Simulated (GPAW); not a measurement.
# Bands by layer and vacuum level of monolayer H-NiS2, part 2 of 4

Wanted: the bands by layer, the work function or ionisation potential, and valence spectra of monolayer H-NiS2.

GPAW 26.7.0; DFT, PBEsol, PAW datasets of GPAW, plane waves, scalar-relativistic.

So far. Step 2 (The crystal that the slab is cut from): The starting moments died away, so the state found is non-magnetic.

## 3. Relaxing the atoms

System of this step: NiS2. The cell holds 3 atoms: 2 S and 1 Ni. Its edges and angles: a = 3.516 Å, b = 3.516 Å, c = 17.143 Å, α = 90.0°, β = 90.0°, γ = 120.0°. It derives from NiS2. How the cell was made: sheets cut from a layered crystal; 1 sheet. Regions: L1, 1 atom (1 S); L2, 1 atom (1 Ni); L3, 1 atom (1 S). Vacuum lies along c.

Levels and vacuum steps follow bond lengths, so the atoms are relaxed first.

File run.py:

```python
import json
import numpy as np
from ase import Atoms
from ase.parallel import paropen
from gpaw import GPAW, PW, FermiDirac, Mixer, MixerDif, setup_paths
from ase.constraints import FixAtoms
from ase.optimize import BFGS
from ase.filters import FrechetCellFilter

setup_paths.insert(0, '.')
atoms = Atoms(['S', 'Ni', 'S'],
              cell=[[3.516258, 0.0, 0.0], [-1.758129, 3.045169, 0.0], [0.0, 0.0, 17.143441]],
              scaled_positions=[[0.666667, 0.333333, 0.562515], [0.333333, 0.666667, 0.5], [0.666667, 0.333333, 0.437485]],
              pbc=(True, True, True),
              magmoms=[0.0, 1.0, 0.0])
params = dict(mode=PW(420),
              xc='PBEsol',
              kpts={'size': (12, 12, 1), 'gamma': True},
              occupations=FermiDirac(0.05),
              nbands=-8,
              maxiter=200,
              txt='gs.txt',
              mixer=MixerDif(0.05, 8, 80))
atoms.calc = calc = GPAW(**params)
opt = BFGS(FrechetCellFilter(atoms, mask=[1, 1, 0, 0, 0, 1]), trajectory='relax.traj', logfile='relax.log')
done = opt.run(fmax=0.03, steps=45)
atoms.get_potential_energy()
ef = calc.get_fermi_level()
nk, ns = len(calc.get_ibz_k_points()), calc.get_number_of_spins()
out = dict(free=atoms.get_potential_energy(force_consistent=True), ef=ef, nel=calc.get_number_of_electrons(), cell=atoms.cell[:], frac=atoms.get_scaled_positions(wrap=False),
           eig=[[calc.get_eigenvalues(k, s) for k in range(nk)] for s in range(ns)], forces=atoms.get_forces(apply_constraint=False), moments=atoms.get_magnetic_moments(), done=bool(done))
out['v'] = calc.get_electrostatic_potential().mean(axis=(0, 1))
with paropen('out.json', 'w') as f:
    json.dump(out, f, default=lambda a: a.tolist())
```

Run with:

```sh
> gpaw-setup -f PBEsol S > setup.log
> gpaw-setup -f PBEsol Ni > setup.log
> OMP_NUM_THREADS=1 mpirun -n 4 gpaw python run.py > run.log
```

Numbers of over 12 decimals in the logs are rounded to 6 here.

The program printed:

```text
__  _  _
 | _ |_)|_||  |
 |__||  | ||/\| - 26.7.0

units:  Angstrom and eV
cores:  4
OpenMP: True

Versions:

Paths:

Git-hashes:

OMP_NUM_THREADS: 1

Environment variables:
  GPAW_CPUPY:          False
  GPAW_DEBUG:          False
  GPAW_MPI_BACKEND:    cgpaw
  GPAW_MPI_OPTIONS:    None
  GPAW_NO_C_EXTENSION: False
  GPAW_NO_GPU_MPI:     False
  GPAW_TRACE:          False
  GPAW_USE_GPUS:       False

Input parameters:
  mode=PW(ecut=420.0),
  kpts=MonkhorstPack(size=(12, 12, 1), gamma=True),
  maxiter=200,
  mixer=Pulay(name='pulay', nmaxold=8, beta=0.05, weight=80, sigma=0.015, g_ss=None),
  nbands=-8,
  occupations=Occupations(name='fermi-dirac', width=0.05, fixmagmom=False),
  xc=XC(name='PBEsol')

Diagonalizing LCAO Hamiltonian
Converting LCAO to pw mode

           S
        Ni

           S

Atoms  # Å, Bohr magnetons
|   | symbol |         x |        y |        z |    initial magnetic moments |
|---|--------|-----------|----------|----------|-----------------------------|
| 0 |      S |  1.758131 | 1.015055 | 9.643443 | ( 0.0000,  0.0000,  0.0000) |
| 1 |     Ni | -0.000002 | 2.030114 | 8.571720 | ( 0.0000,  0.0000,  1.0000) |
| 2 |      S |  1.758131 | 1.015055 | 7.499998 | ( 0.0000,  0.0000,  0.0000) |

Unit cell  # Å
| periodic |         x |        y |         z |   lengths |     angles |
|----------|-----------|----------|-----------|-----------|------------|
|      yes |  3.516258 | 0.000000 |  0.000000 |  3.516258 |  90.000000 |
|      yes | -1.758129 | 3.045169 |  0.000000 |  3.516258 |  90.000000 |
|      yes |  0.000000 | 0.000000 | 17.143441 | 17.143441 | 119.999998 |

Number of symmetries: 2
Symmetry operations  # r_c * U_cc + t_c -> r_c
|   | kind |            matrix            |
|---|------|------------------------------|
| 0 |  E   |  1, 0, 0,  0, 1, 0,  0, 0, 1 |
| 1 |  σ   |  1, 0, 0,  0, 1, 0,  0, 0,-1 |

BZ-sampling:
  Number of BZ points: 144
  Number of IBZ points: 74

  Monkhorst-Pack size: [12, 12, 1]
  Monkhorst-Pack shift: [0.041667, 0.041667, 0.0]

K-points  # in reciprocal-cell coordinates
|     |                                coordinates |     weight |
|-----|--------------------------------------------|------------|
|   0 | ( -0.00000000,  -0.00000000,   0.00000000) | 0.00694444 |
|   1 | ( -0.00000000,   0.08333333,   0.00000000) | 0.01388889 |
|   2 | ( -0.00000000,   0.16666667,   0.00000000) | 0.01388889 |
|   3 | ( -0.00000000,   0.25000000,   0.00000000) | 0.01388889 |
|   4 | ( -0.00000000,   0.33333333,   0.00000000) | 0.01388889 |
|   5 | ( -0.00000000,   0.41666667,   0.00000000) | 0.01388889 |
|   6 | ( -0.00000000,   0.50000000,   0.00000000) | 0.00694444 |
|   7 | (  0.08333333,  -0.41666667,   0.00000000) | 0.01388889 |
|   8 | (  0.08333333,  -0.33333333,   0.00000000) | 0.01388889 |
|   9 | (  0.08333333,  -0.25000000,   0.00000000) | 0.01388889 |
| ... |                                            |            |
|  73 | (  0.50000000,   0.50000000,   0.00000000) | 0.00694444 |

Plane wave coefficients: 3612
Cutoff: 420.0 eV

Spin-components: 2 (collinear spins)
Bands:           22
Projectors:      16
Spin-degeneracy: 1
Datatype:        complex128

  Storage: CPU
  Wave functions: 185_826_432 bytes (46_456_608 per core)
  Projectors: 97_136_544 bytes (24_284_136 per core)

Parallelization:
  kpt:    4
  domain: 1
  band:   1

Density:
  Valence electrons: 28.0
  Components: 2
  Grid points: [18 18 84]
  Charge: 0.0  # |e|

Potential:
  Grid points: [18 18 84]

species:
  S:
    name:    Sulfur
    Z:       16.0
    valence: 6
    core:    10
    charge:  0.0  # [|e|]
    compensation charges:
      type: gauss
      rc: 0.24  # [Å]
      lmax: 2
    cutoffs:
      filter: 1.77  # [Å]
      core: 1.66  # [Å]
    projectors
    | kind |    occ | energy [eV] | rcut [Å] |
    |------|--------|-------------|----------|
    |   3s |  2.000 |     -17.192 |    0.974 |
    |   3p |  4.000 |      -6.978 |    0.979 |
    |    s |        |      10.020 |    0.974 |
    |    p |        |      20.234 |    0.979 |
    |    d |        |       0.000 |    0.900 |

    Using partial waves for S as LCAO basis

  Ni:
    name:    Nickel
    Z:       28.0
    valence: 16
    core:    12
    charge:  0.0  # [|e|]
    compensation charges:
      type: gauss
      rc: 0.36  # [Å]
      lmax: 2
    cutoffs:
      filter: 2.14  # [Å]
      core: 1.98  # [Å]
    projectors
    | kind |    occ | energy [eV] | rcut [Å] |
    |------|--------|-------------|----------|
    |   4s |  2.000 |      -5.661 |    1.164 |
    |   3p |  6.000 |     -71.261 |    1.207 |
    |   4p |  0.000 |      -1.193 |    1.207 |
    |   3d |  8.000 |      -8.901 |    1.138 |
    |    s |        |      21.550 |    1.164 |
    |    d |        |      18.310 |    1.138 |

    Using partial waves for Ni as LCAO basis

Reference energy: -63012.987490  # eV

eigensolver:
  PPCG
  Converge bands: occupied
  niter=2

density mixing:
  Pulay-Mixer
  Linear mixing parameters: 0.05
  Old densities: 8
  Fourier metric: weight=80, sigma=0.015

occupation numbers:
  Fermi-Dirac:
    width: 0.0500  # eV

poisson solver:
  ecut: 3360.0  # eV

xc functional:
  name: PBEsol with 2 nearest neighbor stencil

Initialization done in: 1.478 s

convergence criteria:
- Maximum [total energy] change in last 3 cyles: 0.0005 eV / valence electron
- Maximum integral of absolute [dens]ity change: 0.0001 electrons / valence electron
- Maximum integral of absolute [eigenst]ate change: 4e-08 eV^2 / valence electron
maximum number of iterations: 200

SCF iterations
|iter     |     time |      energy | eigst |  dens |  magmom |
|---------|----------|-------------|-------|-------|---------|
|iter:   1|       0s |  -18.053600 | +0.41 |       |  +1.0004|
|iter:   2|       4s |  -17.284767 | -0.81 | -0.95 |  +0.9573|
|iter:   3|       8s |  -16.847843 | -1.14 | -1.05 |  +0.8366|
|iter:   4|      12s |  -16.908183 | -1.57 | -1.22 |  +0.8039|
|iter:   5|      17s |  -17.001915 | -1.22 | -1.20 |  +0.2851|
|iter:   6|      21s |  -16.864265 | -2.36 | -1.40 |  +0.3312|
|iter:   7|      25s |  -16.812228 | -2.33 | -1.54 |  +0.1624|
|iter:   8|      30s |  -16.818383 | -3.16 | -2.09 |  +0.1211|
|iter:   9|      34s |  -16.819260c| -3.12 | -1.99 |  +0.0255|
|iter:  10|      39s |  -16.819438c| -4.09 | -2.48 |  +0.0339|
|iter:  11|      43s |  -16.820128c| -4.42 | -2.54 |  +0.0278|
|iter:  12|      48s |  -16.820421c| -4.86 | -2.77 |  +0.0125|
|iter:  13|      53s |  -16.820523c| -5.12 | -2.99 |  +0.0049|
|iter:  14|      57s |  -16.820536c| -5.54 | -3.29 |  +0.0018|
[...]
Forces  # eV/Ang
|        x |        y |        z |
|----------|----------|----------|
[...]
|  0.00000 |  0.00001 |  0.00000 |  # Ni   1
| -0.00000 | -0.00000 | -0.00085 |  # S    2

Force computation time: 0.227  # s
Interpolating wave functions to new cell

           S
        Ni

           S

Atoms  # Å, Bohr magnetons
|   | symbol |        x |        y |        z |    initial magnetic moments |
|---|--------|----------|----------|----------|-----------------------------|
| 0 |      S | 1.728666 | 0.998044 | 9.645374 | ( 0.0000,  0.0000, -0.0000) |
| 1 |     Ni | 0.000000 | 1.996104 | 8.571720 | ( 0.0000,  0.0000,  0.0000) |
| 2 |      S | 1.728666 | 0.998044 | 7.498067 | ( 0.0000,  0.0000, -0.0000) |

Unit cell  # Å
| periodic |         x |         y |         z |   lengths |     angles |
|----------|-----------|-----------|-----------|-----------|------------|
|      yes |  3.457334 | -0.000002 |  0.000000 |  3.457334 |  90.000000 |
|      yes | -1.728668 |  2.994150 |  0.000000 |  3.457344 |  90.000000 |
|      yes |  0.000000 |  0.000000 | 17.143441 | 17.143441 | 119.999950 |

Number of symmetries: 2
Symmetry operations  # r_c * U_cc + t_c -> r_c
|   | kind |            matrix            |
|---|------|------------------------------|
| 0 |  E   |  1, 0, 0,  0, 1, 0,  0, 0, 1 |
| 1 |  σ   |  1, 0, 0,  0, 1, 0,  0, 0,-1 |

BZ-sampling:
  Number of BZ points: 144
  Number of IBZ points: 74

  Monkhorst-Pack size: [12, 12, 1]
  Monkhorst-Pack shift: [0.041667, 0.041667, 0.0]

K-points  # in reciprocal-cell coordinates
|     |                                coordinates |     weight |
|-----|--------------------------------------------|------------|
[...]
|   3 | ( -0.00000000,   0.25000000,   0.00000000) | 0.01388889 |
|   4 | ( -0.00000000,   0.33333333,   0.00000000) | 0.01388889 |
|   5 | ( -0.00000000,   0.41666667,   0.00000000) | 0.01388889 |
|   6 | ( -0.00000000,   0.50000000,   0.00000000) | 0.00694444 |
|   7 | (  0.08333333,  -0.41666667,   0.00000000) | 0.01388889 |
|   8 | (  0.08333333,  -0.33333333,   0.00000000) | 0.01388889 |
|   9 | (  0.08333333,  -0.25000000,   0.00000000) | 0.01388889 |
| ... |                                            |            |
|  73 | (  0.50000000,   0.50000000,   0.00000000) | 0.00694444 |

Plane wave coefficients: 3487
Cutoff: 420.0 eV

Spin-components: 2 (collinear spins)
Bands:           22
Projectors:      16
Spin-degeneracy: 1
Datatype:        complex128

  Storage: CPU
  Wave functions: 180_200_064 bytes (45_050_016 per core)
  Projectors: 94_195_488 bytes (23_548_872 per core)

Parallelization:
  kpt:    4
  domain: 1
  band:   1

Density:
  Valence electrons: 28.0
  Components: 2
  Grid points: [18 18 84]
  Charge: 0.0  # |e|

Potential:
  Grid points: [18 18 84]

species:
  S:
    name:    Sulfur
    Z:       16.0
    valence: 6
    core:    10
    charge:  0.0  # [|e|]
    compensation charges:
      type: gauss
      rc: 0.24  # [Å]
      lmax: 2
    cutoffs:
      filter: 1.77  # [Å]
      core: 1.66  # [Å]
    projectors
    | kind |    occ | energy [eV] | rcut [Å] |
    |------|--------|-------------|----------|
    |   3s |  2.000 |     -17.192 |    0.974 |
    |   3p |  4.000 |      -6.978 |    0.979 |
    |    s |        |      10.020 |    0.974 |
    |    p |        |      20.234 |    0.979 |
    |    d |        |       0.000 |    0.900 |

    Using partial waves for S as LCAO basis

  Ni:
    name:    Nickel
    Z:       28.0
    valence: 16
    core:    12
    charge:  0.0  # [|e|]
    compensation charges:
      type: gauss
      rc: 0.36  # [Å]
      lmax: 2
    cutoffs:
      filter: 2.14  # [Å]
      core: 1.98  # [Å]
    projectors
    | kind |    occ | energy [eV] | rcut [Å] |
    |------|--------|-------------|----------|
    |   4s |  2.000 |      -5.661 |    1.164 |
    |   3p |  6.000 |     -71.261 |    1.207 |
    |   4p |  0.000 |      -1.193 |    1.207 |
    |   3d |  8.000 |      -8.901 |    1.138 |
    |    s |        |      21.550 |    1.164 |
    |    d |        |      18.310 |    1.138 |

    Using partial waves for Ni as LCAO basis

Reference energy: -63012.987490  # eV

eigensolver:
  PPCG
  Converge bands: occupied
  niter=2

density mixing:
  Pulay-Mixer
  Linear mixing parameters: 0.05
  Old densities: 8
  Fourier metric: weight=80, sigma=0.015

occupation numbers:
  Fermi-Dirac:
    width: 0.0500  # eV

poisson solver:
  ecut: 3360.0  # eV

xc functional:
  name: PBEsol with 2 nearest neighbor stencil

Initialization done in: 0.664 s

convergence criteria:
- Maximum [total energy] change in last 3 cyles: 0.0005 eV / valence electron
- Maximum integral of absolute [dens]ity change: 0.0001 electrons / valence electron
- Maximum integral of absolute [eigenst]ate change: 4e-08 eV^2 / valence electron
maximum number of iterations: 200

SCF iterations
|iter     |     time |      energy | eigst |  dens |  magmom |
|---------|----------|-------------|-------|-------|---------|
|iter:   1|     289s |  -16.869785 | -1.86 |       |  +0.0000|
|iter:   2|     293s |  -16.854272 | -3.16 | -1.88 |  +0.0000|
|iter:   3|     297s |  -16.843573 | -3.32 | -2.03 |  +0.0000|
|iter:   4|     302s |  -16.834411 | -3.09 | -2.23 |  +0.0000|
|iter:   5|     306s |  -16.834309c| -3.82 | -2.79 |  +0.0000|
|iter:   6|     310s |  -16.834016c| -4.75 | -2.87 |  +0.0000|
|iter:   7|     315s |  -16.834009c| -5.78 | -3.40 |  +0.0000|
|iter:   8|     319s |  -16.834003c| -5.94 | -3.45 |  +0.0000|
|iter:   9|     323s |  -16.834002c| -6.38 | -4.16c|  +0.0000|
|iter:  10|     328s |  -16.834003c| -7.39 | -4.25c|  +0.0000|
|iter:  11|     332s |  -16.834003c| -7.81c| -4.58c|  +0.0000|

Converged in 11 steps
SCF loop duration: 47.494 s (4.318 s/step)
Energy contributions relative to reference atoms: (reference = -63012.987490)

Energy contributions:
  Kinetic:          16.511341
  Coulomb:         -13.244765
  Zero:              0.157444
  External:          0.000000
  Xc:              -20.252535
  Entropy:          -0.010978
  Spinorbit:         0.000000
  ----------------------------
  Free energy:     -16.839492
  Extrapolated:    -16.834003

dipole moment: (2.032830, -1.173673, 0.000007)  # |e|*Ang

Total magnetic moment: (0.000000, 0.000000, 0.000000)

Local magnetic moments
|        x |        y |        z |
|----------|----------|----------|
| 0.000000 | 0.000000 | 0.000000 |  # S    0
| 0.000000 | 0.000000 | 0.000000 |  # Ni   1
| 0.000000 | 0.000000 | 0.000000 |  # S    2

Fermi level: -0.776
Eigenvalues  # (at kpt = [-0.000, -0.000, 0.000])
| band index |      eig [eV] | occ [0-1] |      eig [eV] | occ [0-1] |
|------------|---------------|-----------|---------------|-----------|
[...]
|        ... |               |           |               |           |
[...]
|         13 |        -0.681 |     0.130 |        -0.681 |     0.130 |
|         14 |        -0.538 |     0.008 |        -0.538 |     0.008 |
|         15 |        -0.538 |     0.008 |        -0.538 |     0.008 |
|         16 |         1.511 |     0.000 |         1.511 |     0.000 |
|         17 |         2.666 |     0.000 |         2.666 |     0.000 |
|         18 |         3.242 |     0.000 |         3.242 |     0.000 |
|         19 |         3.798 |     0.000 |         3.798 |     0.000 |
|        ... |               |           |               |           |
|         21 |         5.502 |     0.000 |         5.502 |     0.000 |

No gap
No difference between direct/indirect transitions

Stress tensor  # eV/Ang^3
|        x |        y |        z |
|----------|----------|----------|
| 0.000328 | 0.000000 | 0.000000 |
| 0.000000 | 0.000327 | 0.000000 |
| 0.000000 | 0.000000 | 0.001038 |

Stress computation time: 1.859  # s

Forces  # eV/Ang
|        x |        y |        z |
|----------|----------|----------|
| -0.00000 | -0.00000 |  0.00813 |  # S    0
| -0.00000 |  0.00001 |  0.00000 |  # Ni   1
| -0.00000 | -0.00000 | -0.00813 |  # S    2

Force computation time: 0.220  # s
```

It took 5.7 min on 4 MPI ranks of Arm Neoverse V2, shared host; 23 min of CPU time.

Step by step:

```csv
step,energy less that of the first step (eV),largest force (eV/Å),volume (Å³)
1,0.0000,0.3611,183.57
2,-0.0066,0.2278,182.86
3,-0.0123,0.1773,180.77
4,-0.0130,0.1363,180.61
5,-0.0142,0.0009,178.67
6,-0.0135,0.0081,177.47
```

```csv
cell as run,before,after,change
a (Å),3.516,3.457,-1.7 %
b (Å),3.516,3.457,-1.7 %
```

The relaxed structure:

```xyz
3
Lattice="3.4573 0.0000 0.0000 -1.7287 2.9942 0.0000 0.0000 0.0000 17.1434" Properties=species:S:1:pos:R:3
S     1.7287    0.9980    9.6454
Ni    0.0000    1.9961    8.5717
S     1.7287    0.9980    7.4981
```

This step gave:

| Quantity | Value |
| --- | --- |
| free energy | -16.84 eV |
| Fermi energy | -0.7763 eV |
| work function, upper face | 3.881 eV |
| work function, lower face | 3.881 eV |

The relaxation ends with a reported largest force of 0.0081 eV/Å.

(Continued in part 3 of 4.)

[Logs are printed without paths, hosts, clocks, repeated set-up lines and the standing remarks that a program may print on its own settings, such as how far it seeks lower states.]

[Hosts, paths, dates, database ids (printed as entryN), source tags and the programs' standing remarks are cut or masked in the printed files.]

[Maps of the electrostatic potential energy from the unnamed code leave out the sawtooth potential of an applied field or a dipole correction, so their vacuum need not be flat; work functions include it.]
